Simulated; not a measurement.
**The substitutional impurity Br_N in GaN (P6_3mc) at charge +1**

Wanted: the geometry of Br_N at charge +1 in GaN (P6_3mc), and the states that it brings. We take a cell of 72 host atoms with 1 N taken out and 1 Br put in.

Main program and level: unnamed code; plane-wave PAW DFT, r2SCAN; relaxation and single points of a defect supercell at fixed charge in a uniform background.

In doubt: warnings of the run leave room for a lower electronic state, so energies may not be the lowest and differences between runs may mislead.

## Step 1: Set-up

The cell holds 72 atoms: 36 Ga, 35 N and 1 Br. Cell: a = 9.550 Å, b = 9.550 Å, c = 10.368 Å, α = 90.0°, β = 90.0°, γ = 120.0°. It derives from GaN (space group P6_3mc). Nearest the centre at fractional (0.556, 0.444, 0.438): Br35 at 0.00 Å, Ga26 at 1.95 Å, Ga58 at 1.95 Å, Ga34 at 1.95 Å, Ga33 at 1.95 Å, N28 at 3.18 Å, N32 at 3.18 Å, N60 at 3.18 Å. The cell carries charge +1.

Structure file:

```xyz
72
Lattice="9.5498 0.0000 0.0000 -4.7749 8.2704 0.0000 0.0000 0.0000 10.3677" Properties=species:S:1:pos:R:3 pbc="T T T"
Ga    1.5916    0.9189    2.5873
Ga    0.0000    1.8379    5.1792
N     1.5916    0.9189    4.5405
N     0.0000    1.8379    1.9486
Ga    1.5916    0.9189    7.7711
Ga    0.0000    1.8379   10.3630
N     1.5916    0.9189    9.7243
N     0.0000    1.8379    7.1324
Ga    0.0000    3.6757    2.5873
Ga   -1.5916    4.5947    5.1792
N     0.0000    3.6757    4.5405
N    -1.5916    4.5947    1.9486
Ga    0.0000    3.6757    7.7711
Ga   -1.5916    4.5947   10.3630
N     0.0000    3.6757    9.7243
N    -1.5916    4.5947    7.1324
Ga   -1.5916    6.4325    2.5873
Ga   -3.1833    7.3515    5.1792
N    -1.5916    6.4325    4.5405
N    -3.1833    7.3515    1.9486
Ga   -1.5916    6.4325    7.7711
Ga   -3.1833    7.3515   10.3630
N    -1.5916    6.4325    9.7243
N    -3.1833    7.3515    7.1324
Ga    4.7749    0.9189    2.5873
Ga    3.1833    1.8379    5.1792
N     4.7749    0.9189    4.5405
N     3.1833    1.8379    1.9486
Ga    4.7749    0.9189    7.7711
Ga    3.1833    1.8379   10.3630
N     4.7749    0.9189    9.7243
N     3.1833    1.8379    7.1324
Ga    3.1833    3.6757    2.5873
Ga    1.5916    4.5947    5.1792
Br    3.1833    3.6757    4.5405
N     1.5916    4.5947    1.9486
Ga    3.1833    3.6757    7.7711
Ga    1.5916    4.5947   10.3630
N     3.1833    3.6757    9.7243
N     1.5916    4.5947    7.1324
Ga    1.5916    6.4325    2.5873
Ga    0.0000    7.3515    5.1792
N     1.5916    6.4325    4.5405
N     0.0000    7.3515    1.9486
Ga    1.5916    6.4325    7.7711
Ga    0.0000    7.3515   10.3630
N     1.5916    6.4325    9.7243
N     0.0000    7.3515    7.1324
Ga    7.9582    0.9189    2.5873
Ga    6.3665    1.8379    5.1792
N     7.9582    0.9189    4.5405
N     6.3665    1.8379    1.9486
Ga    7.9582    0.9189    7.7711
Ga    6.3665    1.8379   10.3630
N     7.9582    0.9189    9.7243
N     6.3665    1.8379    7.1324
Ga    6.3665    3.6757    2.5873
Ga    4.7749    4.5947    5.1792
N     6.3665    3.6757    4.5405
N     4.7749    4.5947    1.9486
Ga    6.3665    3.6757    7.7711
Ga    4.7749    4.5947   10.3630
N     6.3665    3.6757    9.7243
N     4.7749    4.5947    7.1324
Ga    4.7749    6.4325    2.5873
Ga    3.1833    7.3515    5.1792
N     4.7749    6.4325    4.5405
N     3.1833    7.3515    1.9486
Ga    4.7749    6.4325    7.7711
Ga    3.1833    7.3515   10.3630
N     4.7749    6.4325    9.7243
N     3.1833    7.3515    7.1324
```

Known beforehand: the electronic dielectric constant, (5.83, 5.83, 6.02), and the static one, (10.10, 10.10, 11.19), computed on the host (DFPT, PBEsol, on the r2SCAN cell), and a cell off the functional's own equilibrium shifts the ionic part.

The cell's shortest repeat is 9.5 Å.

Spin is on, and the cell's moment is fixed at 1 μB.

## Step 2: Relaxing the atoms, r2SCAN

Each atom starts 0.05 Å or so off its site in a random direction: a symmetric start keeps its symmetry, and would miss off-centre moves and Jahn–Teller distortions. Forces are taken at one point at (¼, ¼, ¼). The cell holds 1 electron fewer than the neutral one, with a uniform background that keeps it neutral on the whole. The electron count is odd, so at least one spin is unpaired; this run locks the moment at 1 μB.

Input file qp1_M1.relax/input.yaml:

```yaml
crystal:
  lattice:
    - [9.54981763, 0.0, 0.0]
    - [-4.77490882, 8.27038467, 0.0]
    - [0.0, 0.0, 10.36766323]
  atoms:
    - { symbol: Ga, position: [0.22222222, 0.11111111, 0.24955312] }
    - { symbol: Ga, position: [0.11111111, 0.22222222, 0.49955312] }
    - { symbol: "N", position: [0.22222222, 0.11111111, 0.43794688] }
    - { symbol: "N", position: [0.11111111, 0.22222222, 0.18794688] }
    - { symbol: Ga, position: [0.22222222, 0.11111111, 0.74955312] }
    - { symbol: Ga, position: [0.11111111, 0.22222222, 0.99955312] }
    - { symbol: "N", position: [0.22222222, 0.11111111, 0.93794688] }
    - { symbol: "N", position: [0.11111111, 0.22222222, 0.68794688] }
    - { symbol: Ga, position: [0.22222222, 0.44444444, 0.24955312] }
    - { symbol: Ga, position: [0.11111111, 0.55555556, 0.49955312] }
    - { symbol: "N", position: [0.22222222, 0.44444444, 0.43794688] }
    - { symbol: "N", position: [0.11111111, 0.55555556, 0.18794688] }
    - { symbol: Ga, position: [0.22222222, 0.44444444, 0.74955312] }
    - { symbol: Ga, position: [0.11111111, 0.55555556, 0.99955312] }
    - { symbol: "N", position: [0.22222222, 0.44444444, 0.93794688] }
    - { symbol: "N", position: [0.11111111, 0.55555556, 0.68794688] }
    - { symbol: Ga, position: [0.22222222, 0.77777778, 0.24955312] }
    - { symbol: Ga, position: [0.11111111, 0.88888889, 0.49955312] }
    - { symbol: "N", position: [0.22222222, 0.77777778, 0.43794688] }
    - { symbol: "N", position: [0.11111111, 0.88888889, 0.18794688] }
    - { symbol: Ga, position: [0.22222222, 0.77777778, 0.74955312] }
    - { symbol: Ga, position: [0.11111111, 0.88888889, 0.99955312] }
    - { symbol: "N", position: [0.22222222, 0.77777778, 0.93794688] }
    - { symbol: "N", position: [0.11111111, 0.88888889, 0.68794688] }
    - { symbol: Ga, position: [0.55555556, 0.11111111, 0.24955312] }
    - { symbol: Ga, position: [0.44444444, 0.22222222, 0.49955312] }
    - { symbol: "N", position: [0.55555556, 0.11111111, 0.43794688] }
    - { symbol: "N", position: [0.44444444, 0.22222222, 0.18794688] }
    - { symbol: Ga, position: [0.55555556, 0.11111111, 0.74955312] }
    - { symbol: Ga, position: [0.44444444, 0.22222222, 0.99955312] }
    - { symbol: "N", position: [0.55555556, 0.11111111, 0.93794688] }
    - { symbol: "N", position: [0.44444444, 0.22222222, 0.68794688] }
    - { symbol: Ga, position: [0.55555556, 0.44444444, 0.24955312] }
    - { symbol: Ga, position: [0.44444444, 0.55555556, 0.49955312] }
    - { symbol: Br, position: [0.55555556, 0.44444444, 0.43794688] }
    - { symbol: "N", position: [0.44444444, 0.55555556, 0.18794688] }
    - { symbol: Ga, position: [0.55555556, 0.44444444, 0.74955312] }
    - { symbol: Ga, position: [0.44444444, 0.55555556, 0.99955312] }
    - { symbol: "N", position: [0.55555556, 0.44444444, 0.93794688] }
    - { symbol: "N", position: [0.44444444, 0.55555556, 0.68794688] }
    - { symbol: Ga, position: [0.55555556, 0.77777778, 0.24955312] }
    - { symbol: Ga, position: [0.44444444, 0.88888889, 0.49955312] }
    - { symbol: "N", position: [0.55555556, 0.77777778, 0.43794688] }
    - { symbol: "N", position: [0.44444444, 0.88888889, 0.18794688] }
    - { symbol: Ga, position: [0.55555556, 0.77777778, 0.74955312] }
    - { symbol: Ga, position: [0.44444444, 0.88888889, 0.99955312] }
    - { symbol: "N", position: [0.55555556, 0.77777778, 0.93794688] }
    - { symbol: "N", position: [0.44444444, 0.88888889, 0.68794688] }
    - { symbol: Ga, position: [0.88888889, 0.11111111, 0.24955312] }
    - { symbol: Ga, position: [0.77777778, 0.22222222, 0.49955312] }
    - { symbol: "N", position: [0.88888889, 0.11111111, 0.43794688] }
    - { symbol: "N", position: [0.77777778, 0.22222222, 0.18794688] }
    - { symbol: Ga, position: [0.88888889, 0.11111111, 0.74955312] }
    - { symbol: Ga, position: [0.77777778, 0.22222222, 0.99955312] }
    - { symbol: "N", position: [0.88888889, 0.11111111, 0.93794688] }
    - { symbol: "N", position: [0.77777778, 0.22222222, 0.68794688] }
    - { symbol: Ga, position: [0.88888889, 0.44444444, 0.24955312] }
    - { symbol: Ga, position: [0.77777778, 0.55555556, 0.49955312] }
    - { symbol: "N", position: [0.88888889, 0.44444444, 0.43794688] }
    - { symbol: "N", position: [0.77777778, 0.55555556, 0.18794688] }
    - { symbol: Ga, position: [0.88888889, 0.44444444, 0.74955312] }
    - { symbol: Ga, position: [0.77777778, 0.55555556, 0.99955312] }
    - { symbol: "N", position: [0.88888889, 0.44444444, 0.93794688] }
    - { symbol: "N", position: [0.77777778, 0.55555556, 0.68794688] }
    - { symbol: Ga, position: [0.88888889, 0.77777778, 0.24955312] }
    - { symbol: Ga, position: [0.77777778, 0.88888889, 0.49955312] }
    - { symbol: "N", position: [0.88888889, 0.77777778, 0.43794688] }
    - { symbol: "N", position: [0.77777778, 0.88888889, 0.18794688] }
    - { symbol: Ga, position: [0.88888889, 0.77777778, 0.74955312] }
    - { symbol: Ga, position: [0.77777778, 0.88888889, 0.99955312] }
    - { symbol: "N", position: [0.88888889, 0.77777778, 0.93794688] }
    - { symbol: "N", position: [0.77777778, 0.88888889, 0.68794688] }
  host:
    repeats: [3, 3, 2]
    atoms:
      - { symbol: Ga, position: [0.66666667, 0.33333333, 0.49910624] }
      - { symbol: Ga, position: [0.33333333, 0.66666667, 0.99910624] }
      - { symbol: "N", position: [0.66666667, 0.33333333, 0.87589376] }
      - { symbol: "N", position: [0.33333333, 0.66666667, 0.37589376] }
total_charge: 1
basis:
  ecutwfc: 500
  xc_grid: 2
hamiltonian:
  xc: r2scan
  pseudopotentials: { kind: paw, paw: { folder: soft_1 } }
kpoints:
  mp_grid: { grid: [1, 1, 1], shift: [0.25, 0.25, 0.25] }
magnetization:
  spin_polarized: true
  initial_magnetization: 1
  spin_locking: { lock_magnetization: hard }
scf:
  occupations: { method: fixed }
  max_iter: 100
output:
  forces: true
  charged_corrections:
    epsilon: [5.83, 5.83, 6.02]
    static_epsilon: [10.1, 10.1, 11.19]
    defect_position: [0.555556, 0.444444, 0.437947]
relax:
  f_tol: 0.02
  max_steps: 80
  random_displacement: { amplitude: 0.05, seed: 425 }
checkpoint:
  write: "../qp1_M1.relax.run"
  compress: false
  write_wavefunctions: true
  write_every: 100000
```

Command:

```console
$ dft run input.yaml --threads 8 --pin off --max-ram 15073MiB --backend cpu --events-out ev --progress --plain --runs-dir out
```

Numbers of over 12 decimals in the logs are rounded to 6 here.

Output:

```text
[... repeated set-up lines and file paths are left out, and long positions are rounded to six places ...]
Warning: This run holds its total moment fixed (magnetization.spin_locking.lock_magnetization: hard) and mixes its density by anderson or broyden (scf.mixing.algorithm, typed or taken by auto). [...]
Engine: dft, aarch64-unknown-linux-gnu
Pseudopotentials: kind: paw
Pseudopotential: Ga, paw, valence charge 13, recommended cutoff 500 eV (meta_gga), soft_1/Ga.paw
Pseudopotential: N, paw, valence charge 5, recommended cutoff 500 eV (meta_gga), soft_1/N.paw
Pseudopotential: Br, paw, valence charge 7, recommended cutoff 500 eV (meta_gga), soft_1/Br.paw
Functional definition: r2SCAN
  parameter k0 = 0.174
  parameter k1 = 0.065
  parameter a1 = 4.9479
  exchange = r2scan_x(k0 = k0, k1 = k1, a1 = a1)
  correlation = r2scan_c
Crystal: 72 atoms, lattice volume = 818.845 Å³
Basis set: ecut = 500 eV, 20899 PW (Γ), exchange–correlation on 144×144×160 points (8 copies of the dense FFT grid, shifted against one another)
Bands: 397, of which v1, the nominal top of the filled ones, is band 325 counted from 1 (324 counted from 0)
Symmetry: 1 space group operations
k-points: 1
Non-local potential: Ga, projectors of the file, l = 0: 2, l = 1: 2, l = 2: 3, l = 3: 1
Non-local potential: N, projectors of the file, l = 0: 2, l = 1: 2, l = 2: 1
Non-local potential: Br, projectors of the file, l = 0: 2, l = 1: 2, l = 2: 2
PAW form: soft (Blöchl's): semilocal exchange-correlation on the pseudo side does not see the compensation charge
PAW frozen core: Ga, regenerated for the run's functional (the file was generated under x = pbe(κ = 0.804, μ = 0.219515), c = pbe(β = 0.066725))
PAW frozen core: N, regenerated for the run's functional (the file was generated under x = pbe(κ = 0.804, μ = 0.219515), c = pbe(β = 0.066725))
PAW frozen core: Br, regenerated for the run's functional (the file was generated under x = pbe(κ = 0.804, μ = 0.219515), c = pbe(β = 0.066725))
PAW one-centre angular grid: Ga, 590 points (default); XC on 160 Gauss nodes
PAW one-centre angular grid: N, 302 points (default); XC on 160 Gauss nodes
PAW one-centre angular grid: Br, 302 points (default); XC on 160 Gauss nodes
Initial density: superposition of atomic densities (chi_scale 0.1, normalization cell, long waves kept (reshape's long-wave potential 0.04 eV rms))
Starting moments: Σ|m| = 1 μB on 72 of 72 sites
Initial wavefunctions: pseudopotential atomic-orbital guess
Functional: x = r2scan, c = r2scan; τ floored in thin density (d = 2e-4 eV/Å³)
SCF iter   1: F=—  HF=-152777.980059 eV  |F-HF|=—  |Δ(HF+E_count)|=         —  Δρ=6.15e-2 (↑5.97e-2 ↓6.15e-2)  dr2=1.07e2  dr2_τ=2.60e0  dr2_m=2.05e-2  M=1.000 μB ∫|m|=1.037 μB  β_m=1.20  ethr=3.10e-3  ⟨swp⟩=4.0  Hψ=2118  notcnv=0  defer=138
preconditioner: auto → Resta (q_TF=auto, 2.625 Å⁻¹)  ε∞=4.3  [insulator: Δε(μ)=0.742 eV  Ē_g=18.099 eV  n_scr=236 (ndim 8)  ℏωp=33.1 eV  f_vac=0.000  ε∞_Penn≈4.3]
spin=Collinear: Resta preconditioning applied to the charge; magnetization (m = ρ↑ − ρ↓) channel mixes plain (no charge-response kernel on spin).
SCF iter   2: F=—  HF=-152759.563156 eV  |F-HF|=—  |Δ(HF+E_count)|=    1.84e1  Δρ=3.83e-2 (↑3.83e-2 ↓3.79e-2)  dr2=3.86e1  dr2_τ=1.44e-1  dr2_m=8.18e-4  M=1.000 μB ∫|m|=1.094 μB  β_m=1.20  ethr=3.10e-3  ⟨swp⟩=2.0  Hψ=1514  notcnv=0  defer=138  κ⁻¹=1.0e0(r=1)
SCF iter   3: F=—  HF=-152754.909976 eV  |F-HF|=—  |Δ(HF+E_count)|=    4.65e0  Δρ=1.70e-2 (↑1.67e-2 ↓1.70e-2)  dr2=5.47e0  dr2_τ=3.42e-2  dr2_m=1.68e-3  M=1.000 μB ∫|m|=1.134 μB  β_m=1.20  ethr=3.10e-3  ⟨swp⟩=3.5  Hψ=1657  notcnv=0  defer=137  κ⁻¹=7.1e-2(r=2)
SCF iter   4: F=—  HF=-152754.631060 eV  |F-HF|=—  |Δ(HF+E_count)|=   2.79e-1  Δρ=1.06e-2 (↑1.06e-2 ↓9.48e-3)  dr2=2.03e0  dr2_τ=1.90e-2  dr2_m=2.09e-2  M=1.000 μB ∫|m|=1.159 μB  β_m=1.20  ethr=8.43e-4  ⟨swp⟩=3.0  Hψ=888  notcnv=0  defer=141  κ⁻¹=1.6e-2(r=3)
SCF iter   5: F=—  HF=-152754.574231 eV  |F-HF|=—  |Δ(HF+E_count)|=   5.68e-2  Δρ=5.59e-3 (↑5.59e-3 ↓5.34e-3)  dr2=9.11e-1  dr2_τ=4.67e-3  dr2_m=5.71e-3  M=1.000 μB ∫|m|=1.176 μB  β_m=1.20  ethr=3.13e-4  ⟨swp⟩=3.0  Hψ=1324  notcnv=0  defer=141  κ⁻¹=4.5e-3(r=4)
SCF iter   6: F=—  HF=-152754.536221 eV  |F-HF|=—  |Δ(HF+E_count)|=   3.80e-2  Δρ=2.57e-3 (↑2.15e-3 ↓2.57e-3)  dr2=2.00e-1  dr2_τ=1.09e-3  dr2_m=5.52e-3  M=1.000 μB ∫|m|=1.169 μB  β_m=1.20  ethr=1.40e-4  ⟨swp⟩=3.0  Hψ=1428  notcnv=0  defer=141  κ⁻¹=1.6e-3(r=5)
SCF iter   7: F=—  HF=-152754.574314 eV  |F-HF|=—  |Δ(HF+E_count)|=   3.81e-2  Δρ=1.35e-3 (↑1.35e-3 ↓1.31e-3)  dr2=4.59e-2  dr2_τ=2.46e-4  dr2_m=1.08e-3  M=1.000 μB ∫|m|=1.133 μB  β_m=1.20  ethr=3.08e-5  ⟨swp⟩=3.5  Hψ=1323  notcnv=0  defer=141  κ⁻¹=7.7e-4(r=6)
SCF iter   8: F=—  HF=-152754.587201 eV  |F-HF|=—  |Δ(HF+E_count)|=   1.29e-2  Δρ=9.02e-4 (↑9.02e-4 ↓8.79e-4)  dr2=1.91e-2  dr2_τ=7.88e-5  dr2_m=3.51e-4  M=1.000 μB ∫|m|=1.131 μB  β_m=1.20  ethr=7.07e-6  ⟨swp⟩=3.0  Hψ=1525  notcnv=0  defer=141  κ⁻¹=1.6e-4(r=7)
SCF iter   9: F=—  HF=-152754.589841 eV  |F-HF|=—  |Δ(HF+E_count)|=   2.64e-3  Δρ=6.50e-4 (↑6.48e-4 ↓6.50e-4)  dr2=7.59e-3  dr2_τ=3.63e-5  dr2_m=9.17e-5  M=1.000 μB ∫|m|=1.135 μB  β_m=1.20  ethr=2.94e-6  ⟨swp⟩=3.0  Hψ=1322  notcnv=0  defer=141  κ⁻¹=5.4e-5(r=8)
[...]
relax step  16: F+E_penalty+E_count = -152765.63984666 eV  Δ(F+E_penalty+E_count) = -9.662e-9 eV  max|allowed force component| = 6.755e-3 eV/Å  Δτ_max = 0.0000 Å  (2 SCF iters, accepted)
NSCF: frozen V_eff on 1 k-points
the band table was solved once a step of the walk had ended and its energy, with any forces and stress, was formed, with the checks that follow a solve (2946 applications of the Hamiltonian). They found nothing against the state; [...]
iter 1 solved again at ethr=2.43e-12 eV; its pass at ethr=3.10e-3 eV (dr2=1.58e-8 eV) is discarded
SCF iter   1: F=—  HF=-152765.639847 eV  |F-HF|=—  |Δ(HF+E_count)|=         —  Δρ=8.06e-7 (↑8.03e-7 ↓8.06e-7)  dr2=1.57e-8  dr2_τ=7.93e-11  dr2_m=6.71e-12  M=1.000 μB ∫|m|=1.162 μB  β_m=1.20  ethr=2.43e-12  ⟨swp⟩=2.0  Hψ=2820  notcnv=0
SCF iter   2: F=-152765.639847 eV  HF=-152765.639847 eV  |F-HF|=2.72e-8  |Δ(HF+E_count)|=   2.78e-8  Δρ=6.55e-7 (↑6.55e-7 ↓6.52e-7)  dr2=9.90e-9  dr2_τ=4.60e-11  dr2_m=7.23e-13  M=1.000 μB ∫|m|=1.162 μB  ethr=2.42e-12  ⟨swp⟩=2.5  Hψ=1452  notcnv=0
SCF 17 converged in 2 iterations: F = -152765.639847 eV  dr2 = 9.90e-9
NSCF: frozen V_eff on 1 k-points
the band table was solved once a step of the walk had ended and its energy, with any forces and stress, was formed, with the checks that follow a solve (2219 applications of the Hamiltonian). They found nothing against the state; [...]
SCF converged after 2 iterations
Stability not checked: this state was not tested for a lower state beside it, because the mixer in use, unlike msr1, does not test its closes by its own steps (another_mixer; see scf.mixing.algorithm and scf.lower_state_search)
Magnetization: 1.0000 μB (325.0000 up, 324.0000 down)
Absolute magnetization: 1.1641 μB (∫|ρ↑−ρ↓|, with the PAW one-centre terms)
Spin contamination: 0.0038 ħ² per cell (⟨S²⟩ above its minimum at these occupations)
Per-site moments (μB) at R_I (Å): [(-3.79895940627046e-5, 0.797343), (0.00211076, 0.788150), (0.00574854, 0.779157), [... 69 left out ...]
Free energy (F): -152765.639847 eV
Harris-Foulkes:  -152765.639847 eV  (|F-HF|=2.72e-8)
Internal energy: -152765.639847 eV  (E = F + TS)
E sigma→0 (E₀):  -152765.639847 eV
Fermi energy:    12.621629 (↑ 12.621629, ↓ 9.350969) eV
--- Per-component energies (eV) ---
  E_band       = -421.915931
  E_kinetic    = 8672.720063
  E_local      = -51380.942051  (includes V_loc(G=0)·N_el)
  E_nonlocal   = -1894.225334
  E_hartree    = 32616.510381
  E_xc         = -4297.869220
  E_vxc        = -5079.200899  (∫ρ·V_xc dr)
  E_paw        = -79291.956957  (= ΣΔE_a)
  E_vpaw       = -16248.509219  (= ΣTr[D̂ρ^β])
  E_aug_tail   = 0.000971  (compensation charges beyond the density's cutoff)
  E_vtau       = 275.221016  (kinetic-family band-sum trace: ∫τ·v_τ [+ j·A + Jᵃ·Aᵃ] dr)
  E_ewald      = -57165.174387
  E_core_change = -24.703314  (= ΣΔE_core)
  E_smearing   = -0.000000  (= −TS)
  E_closure    = -0.000000  (closes the sum)
  E_deformation_potential = 18.297250  (in the stress; not in F)
  Σ components = -152765.639847   (vs F -152765.639847, Δ=0.00e0)
--- Forces (eV/Å), atoms counted from 1 ---
  atom   1  Ga    -0.00091407    -0.00042255     0.00291191
  atom   2  Ga     0.00463967     0.00451088     0.00502623
  [... 23 atoms left out ...]
  atom  26  Ga    -0.00538625     0.00054290     0.00609032
  [... 1 atom left out ...]
  atom  28  N     -0.00214777     0.00035020    -0.00113845
  [... 3 atoms left out ...]
  atom  32  N     -0.00223415     0.00320267     0.00087214
  atom  33  Ga    -0.00147005     0.00212598     0.00104850
  atom  34  Ga     0.00069430    -0.00246060     0.00176140
  atom  35  Br    -0.00497162     0.00265938     0.00464026
  atom  36  N      0.00136301    -0.00035648     0.00112192
  [... 21 atoms left out ...]
  atom  58  Ga    -0.00138589     0.00382261     0.00683207
  [... 1 atom left out ...]
  atom  60  N     -0.00255796     0.00059429    -0.00185116
  [... 3 atoms left out ...]
  atom  64  N     -0.00517191    -0.00201760     0.00334084
  [... 8 atoms left out ...]
  max |Σ_I F_I| component: 4.97e-3 eV/Å
--- Charged-cell corrections in eV (Makov–Payne, q = +1.000 e, ε = [10.100, 10.100, 11.190]) ---
  F (periodic)     = -152765.639847  (uncorrected; the corrections below are reported, never added to it)
  E_corr1          = +0.209877  (monopole, q²α_M/2ε̄L, of the cell on which ε is isotropic)
  F Makov-Payne    = -152765.429970  (F + E_corr1; no measured alignment; for a localised charge, not one spread in a band: unchecked)
  no potential alignment in this run, which stands beside a crystal: run the host's input off dft write-host-input, and read the two finished runs by dft place-levels (neither reads a slab, a wire or a sheet, whose cell leaves a vacuum)
--- Band table (eV) ---
  k-point 0 ↑: bands = ["-7.8022", "-6.9943", "-6.8553", "-6.7681", [... 389 left out ...] "18.8018", "18.9039", "19.0035", "19.1357"]
  k-point 0 ↓: bands = ["-7.7993", "-6.9812", "-6.8462", "-6.7526", [... 389 left out ...] "18.8231", "18.9238", "19.0263", "19.1572"]
--- Relaxed structure (16 steps of the walk, 16 accepted, 0 SCFs on fresh bases) ---
  F+E_penalty+E_count = -152765.63984666 eV   max|allowed force component| = 6.755e-3 eV/Å
  atoms:
    - { symbol: Ga, position: [0.222213, 0.109502, 0.247366] }
    - { symbol: Ga, position: [0.110487, 0.220947, 0.499673] }
    [... 23 atoms left out ...]
    - { symbol: Ga, position: [0.423417, 0.176775, 0.513290] }
    [... 1 atom left out ...]
    - { symbol: N, position: [0.442930, 0.215823, 0.182650] }
    [... 3 atoms left out ...]
    - { symbol: N, position: [0.443860, 0.217603, 0.693175] }
    - { symbol: Ga, position: [0.556706, 0.443295, 0.200334] }
    - { symbol: Ga, position: [0.405647, 0.594070, 0.522002] }
    - { symbol: Br, position: [0.550260, 0.449747, 0.436281] }
    - { symbol: N, position: [0.443273, 0.556649, 0.179553] }
    [... 21 atoms left out ...]
    - { symbol: Ga, position: [0.823191, 0.576495, 0.513275] }
    [... 1 atom left out ...]
    - { symbol: N, position: [0.784161, 0.557036, 0.182732] }
    [... 3 atoms left out ...]
    - { symbol: N, position: [0.782263, 0.556043, 0.693108] }
    [... 8 atoms left out ...]
```

Wall time 8.4 min (8 threads of Arm Neoverse V2, shared host); peak memory 5 GiB.

(Part 1 of 2 ends here.)

[Logs are printed without paths, hosts, clocks, repeated set-up lines and the standing remarks that a program may print on its own settings, such as how far it seeks lower states.]

[Hosts, paths, dates, database ids (printed as entryN), source tags and the programs' standing remarks are cut or masked in the printed files.]

[A defect's name tells the site on which it was built; relaxed atoms can leave that site.]

[For some hosts the program warned that the k-mesh of the response run may be too coarse for force constants and the static dielectric constant; such warnings are not shown here.]
